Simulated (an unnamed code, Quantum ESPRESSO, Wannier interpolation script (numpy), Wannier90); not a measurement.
# Ta: Hall response at cheaper and tighter settings

Aim: repeat the whole chain for Ta with tighter settings, and see what each step buys.

Calculated with the unnamed code; PBE, plane waves, spinors with spin–orbit coupling; Wannier interpolation.

Most raw output is cut from this account.

### Step 1. The starting structure

The structure is cubic, space group Im-3m (No. 229). Conventional cell: a = 3.303 Å, b = 3.303 Å, c = 3.303 Å, α = 90.00°, β = 90.00°, γ = 90.00°. Ta has 8 Ta at 2.86 Å nearest.

The cell is taken from the Crystallography Open Database. 

### Step 2. SCF on spinors, the unnamed code

Without spin–orbit coupling the spin Hall conductivity of a non-magnetic crystal vanishes, so the run uses two-component states. It also sets the energy scale for the windows of the Wannier step. A path through the zone is solved too, as a test for the model.

File input.yaml:

```yaml
crystal:
  lattice:
    - [-1.65128, 1.65128, 1.65128]
    - [1.65128, -1.65128, 1.65128]
    - [1.65128, 1.65128, -1.65128]
  atoms:
    - { symbol: Ta, position: [0.0, 0.0, 0.0] }
kpoints:
  mp_grid: { grid: [7, 7, 7] }
  band_path:
    path:
      - [0.0, 0.0, 0.0]
      - [0.5, -0.5, 0.5]
      - [0.0, 0.0, 0.5]
      - [0.0, 0.0, 0.0]
      - [0.25, 0.25, 0.25]
      - [0.5, -0.5, 0.5]
    npoints: 15
scf:
  occupations: { method: fermi_dirac, width: 0.05 }
  n_extra_bands: 15
  max_iter: 120
hamiltonian:
  xc: pbe
  pseudopotentials: { kind: nc_fr }
magnetization:
  noncollinear: true
  spin_orbit: true
basis:
  ecutwfc: 550.0
output:
  write_bands: true
  eigenvalues: true
checkpoint:
  write: ck
```

Run with:

```console
> dft run input.yaml --threads 4 --pin off --max-ram 8192MiB --backend cpu --events-out ev --progress --plain --runs-dir out
```

The job ended after 3.6 s (4 threads of Arm Neoverse N1, shared host; peak memory 0.3 GiB; 13 s of CPU time).

Numbers from this step:

```
Fermi energy : 18.28 eV
```

The run, held to time reversal, converged; its Fermi energy lies at 18.28 eV on this program's zero.

The cutoff lies under the one recommended for these potentials, to save time; total energies need not be converged at it.

### Step 3. Wannier functions

The dense sums are done on a tight-binding model made from this coarse mesh. The frozen window covers the Fermi energy, where the model has to be best; the outer window reaches high to give the trial orbitals states to project on.

Trial orbitals: Ta 6s, Ta 6p and Ta 5d (18 spinor functions). The windows are counted from the Fermi energy of the run before: outer to 36.2 eV above it, frozen to 2.0 eV.

input.yaml, the sections that differ from step 2:

```yaml
kpoints:
  mp_grid: { grid: [7, 7, 7] }
checkpoint:
  read: ck
  post_process_only: true
output:
  wannier:
    kmesh: [5, 5, 5]
    projections:
      - { species: Ta, l: s, shell: 6 }
      - { species: Ta, l: p, shell: 6 }
      - { species: Ta, l: d, shell: 5 }
    seedname: w
    disentanglement: { window: [10.42, 54.49], frozen_window: [10.42, 20.28] }
# crystal, scf, hamiltonian, magnetization, basis: as in step 2
```

Elapsed: 10 s, on 4 threads; peak memory 0.47 GiB.

The run warns that some states missed the solver's threshold; the test on the path below shows whether that reached the model.

The run wrote the overlaps, projections and energies for the next step.

### Step 4. Interpolation on dense meshes

The spin Berry curvature peaks sharply where spin–orbit coupling splits states near the Fermi energy, so the sum is repeated on finer meshes, and a temperature smooths the occupation step.

A script picks the subspace from the projections, lowers the spread by a short descent, and takes spin and orbital operators from the orthonormalised projections. Pairs of states closer than 0.02 eV are damped in the spin and orbital sums (the key broadening serves the optics alone). Meshes are rounded to multiples of the Wannier mesh, and the results are averaged over the point group, which imposes its zeros and equalities. The tops of the windows are set anew from the energies on the Wannier mesh. 

File berry.in:

```
seed = w
model = projections
fermi_energy = 18.27655
temperature = 300
threads = 4
electrons = 5
meshes = 40 40 40  90 90 90  135 135 135
reduce_mesh = true
outer_window = 10.42 52.87
frozen_window = 10.42 20.28
subspace_iterations = 15
spread_steps = 150
start = atomic
broadening = 0.2
bands_file = bands.tsv
path = 0 0 0  0.5 -0.5 0.5  0 0 0.5  0 0 0  0.25 0.25 0.25  0.5 -0.5 0.5
check_window = 1.5
```

Run with:

```console
> python berry.py berry.in
```

Run time: 52 s. Hardware: 4 threads; peak memory 0.27 GiB.

The model misses the run's bands near the Fermi energy by more than 50 meV r.m.s. or 400 meV, so its sums are not taken as properties.

Read from the output:

```
least singular value of the projections            : 0.03335
miss along the path near the Fermi energy, r.m.s.  : 0.06150 eV
miss along the path near the Fermi energy, largest : 0.1939 eV
```

### Step 5. The state with spin–orbit coupling, the unnamed code

The chain is run anew with the cutoff, the self-consistent mesh, the Wannier mesh and the top of the frozen window raised together, so their effects aren't told apart.

input.yaml, the sections that differ from step 3:

```yaml
kpoints:
  mp_grid: { grid: [9, 9, 9] }
  band_path:
    path:
      - [0.0, 0.0, 0.0]
      - [0.5, -0.5, 0.5]
      - [0.0, 0.0, 0.5]
      - [0.0, 0.0, 0.0]
      - [0.25, 0.25, 0.25]
      - [0.5, -0.5, 0.5]
    npoints: 15
basis:
  ecutwfc: 630.0
output:
  write_bands: true
  eigenvalues: true
checkpoint:
  write: ck
# crystal, scf, hamiltonian, magnetization: as in step 3
```

Run with:

```console
> dft run input.yaml --threads 4 --pin off --max-ram 8192MiB --backend cpu --events-out ev --progress --plain --runs-dir out
```

Wall time 4.8 s (4 threads); peak memory 0.34 GiB.

Numbers from this step:

* Fermi energy: 18.49 eV

The run, held to time reversal, converged; its Fermi energy lies at 18.49 eV on this program's zero.

Against the run before, the free energy moves by -43 meV an atom.

### Step 6. Wannier functions

The Wannier step is made anew for this run.

Trial orbitals: Ta 6s, Ta 6p and Ta 5d (18 spinor functions). The windows are counted from the Fermi energy of the run before: outer to 36.2 eV above it, frozen to 3.0 eV.

input.yaml, the sections that differ from step 5:

```yaml
kpoints:
  mp_grid: { grid: [9, 9, 9] }
checkpoint:
  read: ck
  post_process_only: true
output:
  wannier:
    kmesh: [6, 6, 6]
    projections:
      - { species: Ta, l: s, shell: 6 }
      - { species: Ta, l: p, shell: 6 }
      - { species: Ta, l: d, shell: 5 }
    seedname: w
    disentanglement: { window: [10.41, 54.7], frozen_window: [10.41, 21.49] }
# crystal, scf, hamiltonian, magnetization, basis: as in step 5
```

Run time: 19 s. Hardware: 4 threads; peak memory 0.72 GiB; 61 s of CPU time.

The run warns that some states missed the solver's threshold; the test on the path below shows whether that reached the model.

The run wrote the overlaps, projections and energies for the next step.

### Step 7. Berry-phase sums

The script again builds its own model from the overlaps and sums it.

File berry.in:

```
seed = w
model = projections
fermi_energy = 18.48794
temperature = 300
threads = 4
electrons = 5
meshes = 42 42 42  90 90 90  132 132 132
reduce_mesh = true
outer_window = 10.41 54.04
frozen_window = 10.41 21.49
subspace_iterations = 15
spread_steps = 150
start = atomic
broadening = 0.1
bands_file = bands.tsv
path = 0 0 0  0.5 -0.5 0.5  0 0 0.5  0 0 0  0.25 0.25 0.25  0.5 -0.5 0.5
check_window = 1.5
```

Run with:

```console
> python berry.py berry.in
```

The job ended after 68 s (4 threads; peak memory 0.42 GiB).

Counting electrons on the dense mesh moves the Fermi energy by -70 meV from the typed one; the mesh and smearing of the self-consistent run and the miss of the model all enter. All sums of the script use the moved value.

The model follows the run's bands within 1.5 eV of the Fermi energy to 16 meV r.m.s. and 59 meV at worst, inside the 50 and 400 meV that were set as limits.

On the meshes from coarse to fine the spin Hall component z:xy at 300 K reads -134, -134 and -134 (hbar/e) S/cm. The last step changes it by under 1 %, so at the Fermi energy the sum has settled for this model.

### Step 8. SCF on spinors, the unnamed code

input.yaml, the sections that differ from step 6:

```yaml
kpoints:
  mp_grid: { grid: [11, 11, 11] }
  band_path:
    path:
      - [0.0, 0.0, 0.0]
      - [0.5, -0.5, 0.5]
      - [0.0, 0.0, 0.5]
      - [0.0, 0.0, 0.0]
      - [0.25, 0.25, 0.25]
      - [0.5, -0.5, 0.5]
    npoints: 15
basis:
  ecutwfc: 790.0
output:
  write_bands: true
  eigenvalues: true
checkpoint:
  write: ck
# crystal, scf, hamiltonian, magnetization: as in step 6
```

Run with:

```console
> dft run input.yaml --threads 4 --pin off --max-ram 8192MiB --backend cpu --events-out ev --progress --plain --runs-dir out
```

The job ended after 9.4 s (4 threads; peak memory 0.4 GiB).

Numbers from this step:

```
Fermi energy : 18.43 eV
```

The run, held to time reversal, converged; its Fermi energy lies at 18.43 eV on this program's zero.

Against the run before, the free energy moves by -36 meV an atom.

### Step 9. Overlaps and projections

Trial orbitals: Ta 6s, Ta 6p and Ta 5d (18 spinor functions). The windows are counted from the Fermi energy of the run before: outer to 36.2 eV above it, frozen to 4.0 eV.

input.yaml, the sections that differ from step 8:

```yaml
kpoints:
  mp_grid: { grid: [11, 11, 11] }
checkpoint:
  read: ck
  post_process_only: true
output:
  wannier:
    kmesh: [7, 7, 7]
    projections:
      - { species: Ta, l: s, shell: 6 }
      - { species: Ta, l: p, shell: 6 }
      - { species: Ta, l: d, shell: 5 }
    seedname: w
    disentanglement: { window: [10.41, 54.64], frozen_window: [10.41, 22.43] }
# crystal, scf, hamiltonian, magnetization, basis: as in step 8
```

Run time: 36 s. Hardware: 4 threads; peak memory 1.2 GiB; 2 min of CPU time.

The run warns that some states missed the solver's threshold; the test on the path below shows whether that reached the model.

The run wrote the overlaps, projections and energies for the next step.

### Step 10. Interpolation on dense meshes

File berry.in:

```
seed = w
model = projections
fermi_energy = 18.42849
temperature = 300
threads = 4
electrons = 5
meshes = 42 42 42  91 91 91  133 133 133
reduce_mesh = true
outer_window = 10.41 54.37
frozen_window = 10.41 22.43
subspace_iterations = 15
spread_steps = 150
start = atomic
l_leaves_out = 2  # p shells of the metals
broadening = 0.1
bands_file = bands.tsv
path = 0 0 0  0.5 -0.5 0.5  0 0 0.5  0 0 0  0.25 0.25 0.25  0.5 -0.5 0.5
check_window = 1.5
```

Run with:

```console
> python berry.py berry.in
```

Wall time 78 s (4 threads); peak memory 0.63 GiB; 4 min of CPU time.

The model follows the run's bands within 1.5 eV of the Fermi energy to 17 meV r.m.s. and 91 meV at worst, inside the 50 and 400 meV that were set as limits.

On the meshes from coarse to fine the spin Hall component z:xy at 300 K reads -125, -125 and -125 (hbar/e) S/cm. The last step changes it by under 1 %, so at the Fermi energy the sum has settled for this model.

### Step 11. Trends

```csv
run,spin Hall conductivity ((hbar/e) S/cm),"miss along the path near the Fermi energy, r.m.s. (eV)",core-minutes
"630 eV, SCF 9×9×9, Wannier 6×6×6",-134,0.0156,6.1
"790 eV, SCF 11×11×11, Wannier 7×7×7",-125,0.0172,8.2
```

The runs together, line z:xy. Spin Hall conductivity, z:xy against shift of the Fermi energy, zero at the neutral filling; values in (hbar/e) S/cm:

```csv
shift of the Fermi energy (eV),"630 eV, SCF 9×9×9, Wannier 6×6×6","790 eV, SCF 11×11×11, Wannier 7×7×7"
-1.50,546,532
-1.40,495,502
-1.30,290,343
-1.20,54.5,80.5
-1.10,-149,-136
-1.00,-263,-241
-0.90,-297,-272
-0.80,-300,-287
-0.65,-359,-355
-0.55,-472,-479
-0.45,-451,-451
-0.35,-256,-251
-0.25,-145,-138
-0.15,-120,-110
-0.05,-125,-116
0.00,-134,-125
0.05,-146,-138
0.15,-181,-178
0.25,-236,-237
0.35,-315,-319
0.45,-425,-430
0.55,-574,-581
0.65,-759,-767
0.80,-916,-925
0.90,-986,-996
1.00,-1048,-1058
1.10,-1062,-1075
1.20,-1024,-1038
1.30,-987,-1001
1.40,-958,-972
1.50,-934,-946
```

### Step 12. What came out

```json
{
 "spin Hall conductivity z:xy, 630 eV, SCF 9×9×9, Wannier 6×6×6": "-134 (hbar/e) S/cm",
 "spin Hall conductivity z:xy, 790 eV, SCF 11×11×11, Wannier 7×7×7": "-125 (hbar/e) S/cm"
}
```

In words: Runs whose values don't stand are left out. From the first to the last of the runs compared the spin Hall conductivity goes from -134 to -125 (hbar/e) S/cm, at 1.3 times the cost; the last two runs agree within 8 %. The key l_leaves_out is set in some of the runs alone, so the orbital Hall values in their logs rest on different operators. Only the intrinsic part is computed; wherever there are carriers, scattering adds side-jump and skew parts of either sign.

[Logs and program files are shortened in this print: banners, set-up blocks, solver, clock and traceback lines can be left out without a mark of their own.]

[Logs are printed without paths, hosts, clocks, repeated set-up lines and the standing remarks that a program may print on its own settings, such as how far it seeks lower states.]

[Hosts, paths, dates, database ids (printed as entryN), source tags and the programs' standing remarks are cut or masked in the printed files.]

[Where a cell is said to come from a database of computed structures, the database is the Materials Project.]

[Lattice constants of own cells that a recipe calls measured were typed without a cited source.]

[This study's Quantum ESPRESSO runs used version 7.5.]
